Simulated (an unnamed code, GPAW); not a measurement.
# SrGe2N2 (model structure): what the settings do to the optical spectrum, part 2 of 2

Aim: to see which settings the spectrum of SrGe2N2 (model structure) depends on. The structure is a model built here, which may or may not match a known phase. The cell is first relaxed with the unnamed code.

GPAW 26.7.0; DFT, revPBE, plane-wave PAW (GPAW data sets), scalar-relativistic, RPA, optical limit.

So far. Step 3 (Ground state): There is a gap, 1.57 eV on this mesh (points off the mesh can give less), so no carriers' term is needed. Step 7 (Scissors of 2 eV): The static polarisability goes from 5.42 to 3.89 Å.

## 8. Fewer bands (continued)

The runs together. The absorbance of the free sheet by photon energy; read off at these points:

```
photon energy (eV)  base run (%)  fewer bands (%)
               0.0             0                0
               1.0        0.0834           0.0828
               2.0         0.697            0.689
               3.0          7.74             7.64
               4.0          18.9             18.9
               5.0          20.5             20.5
               6.0          18.1                -
               6.6          19.5                -
               7.0          16.6                -
               8.0          11.5                -
               9.0          8.93                -
              10.0          8.46                -
              11.0          5.38                -
              12.0          5.24                -
              13.0          4.77                -
              14.0          5.00                -
              15.0          5.31                -
              16.0          5.55                -
              17.0          4.58                -
              18.0          4.22                -
              19.0          4.97                -
```

The static polarisability goes from 5.42 to 5.28 Å.

## 9. Coarser mesh, 8×8×1

A change of the response mesh tests the sum over the zone.

This step: DFT, revPBE, plane-wave PAW (GPAW data sets), scalar-relativistic, bands at fixed density (GPAW 26.7.0).

Input file nscf.py:

```python
from ase.dft.bandgap import bandgap
from gpaw import GPAW, FermiDirac

calc = GPAW('gs.gpw').fixed_density(kpts={'size': (8, 8, 1), 'gamma': True}, nbands=64, convergence={'bands': 58},
                                    occupations=FermiDirac(0.001), txt='nscf.txt')
print('gap (eV)', bandgap(calc, output=None)[0])
print('direct gap (eV)', bandgap(calc, direct=True, output=None)[0])
print('top band over the Fermi level (eV)', min(calc.get_eigenvalues(kpt=k)[57] for k in range(len(calc.get_ibz_k_points()))) - calc.get_fermi_level())
calc.write('full.gpw', mode='all')
```

Launch:

```console
> OMP_NUM_THREADS=1 python nscf.py
```

## 10. Dielectric function on the coarser mesh, 8×8×1

The spectrum is a sum over the zone, so the mesh is the first thing to converge.

This step: DFT, revPBE, plane-wave PAW (GPAW data sets), scalar-relativistic, RPA, optical limit (GPAW 26.7.0).

Input file df.py:

```python
from gpaw.response.df import DielectricFunction

df = DielectricFunction('full.gpw', frequencies={'type': 'nonlinear', 'domega0': 0.03, 'omega2': 8},
                        ecut=50,
                        eta=0.2,
                        nbands=58,
                        truncation='2D',
                        txt='df.txt')
for direction in ['x']:
    df.get_polarizability(xc='RPA', direction=direction, filename=f'df_{direction}.csv')
```

Launch:

```console
> OMP_NUM_THREADS=1 python df.py
```

This step gave:

- static polarisability along x: 5.481 Å

The sum runs over mesh points 0.27 Å⁻¹ apart with no interpolation, so peaks are partly noise of the mesh and static values carry its error.

The absorbance of the free sheet has structure finer than the step of the table below, so its rows give means over 1 eV, whole bins alone (the curve runs from 0 to 19.1 eV). Peaks (eV: height): base run 3.9: 19.5, 4.9: 21.1, 6.6: 19.5; dielectric function on the coarser mesh, 8×8×1 3.8: 22.6, 5.5: 21.2, 6.6: 19.5.

The runs together. Table of absorbance of the free sheet by photon energy; means over each step:

```
photon energy (eV)  base run (%)  dielectric function on the coarser mesh, 8×8×1 (%)
                 1        0.0979                                               0.102
                 2         0.846                                               0.883
                 3          7.83                                                7.66
                 4          17.6                                                18.4
                 5          19.3                                                18.6
                 6          18.1                                                18.4
                 7          16.9                                                16.8
                 8          11.8                                                11.6
                 9          9.45                                                9.58
                10          8.43                                                8.49
                11          5.55                                                5.42
                12          5.21                                                5.37
                13          4.84                                                4.66
                14          4.92                                                5.04
                15          5.26                                                5.16
                16          5.50                                                5.62
                17          4.51                                                4.53
                18          4.27                                                4.22
```

The static polarisability goes from 5.42 to 5.48 Å.

## 11. Runs side by side

Missteps, static runs and runs along another axis are left out of this table.

Results by setting:

```
no.                                             run  static polarisability along x (Å)
  1                        dielectric function, RPA                              5.422
  2                                scissors of 2 eV                              3.885
  3                                     fewer bands                              5.278
  4  dielectric function on the coarser mesh, 8×8×1                              5.481
```

## 12. Summary of results

```
static polarisability along x : 5.42 Å
```

The static polarisability moves most in “scissors of 2 eV” (-28 %), “fewer bands” (-3 %) and “dielectric function on the coarser mesh, 8×8×1” (+1 %). On the mesh the gap is 1.57 eV and the least direct gap 1.70 eV, so on this mesh the band edges lie at different points. Across the runs of step 11 the static polarisability along x runs from 3.89 Å (scissors of 2 eV) to 5.48 Å (dielectric function on the coarser mesh, 8×8×1). Excitons and phonon-assisted transitions are missing; revPBE gaps are as a rule too small, which pulls the onset down and the polarisability up. The curves end at 19 eV, about where the summed bands run out. GPAW gives the polarisability directly, with the Coulomb interaction cut off across the sheet. The mesh misses the corner K of the hexagonal zone, so gaps read from it can be too wide where band edges lie there. In the base run the sum runs over mesh points 0.16 Å⁻¹ apart with no interpolation, so peaks are partly noise of the mesh and static values carry its error.

[Machine, clock and banner lines and Python warnings are left out of the logs.]

[Logs are printed without paths, hosts, clocks, repeated set-up lines and the standing remarks that a program may print on its own settings, such as how far it seeks lower states.]

[Hosts, paths, dates, database ids (printed as entryN), source tags and the programs' standing remarks are cut or masked in the printed files.]
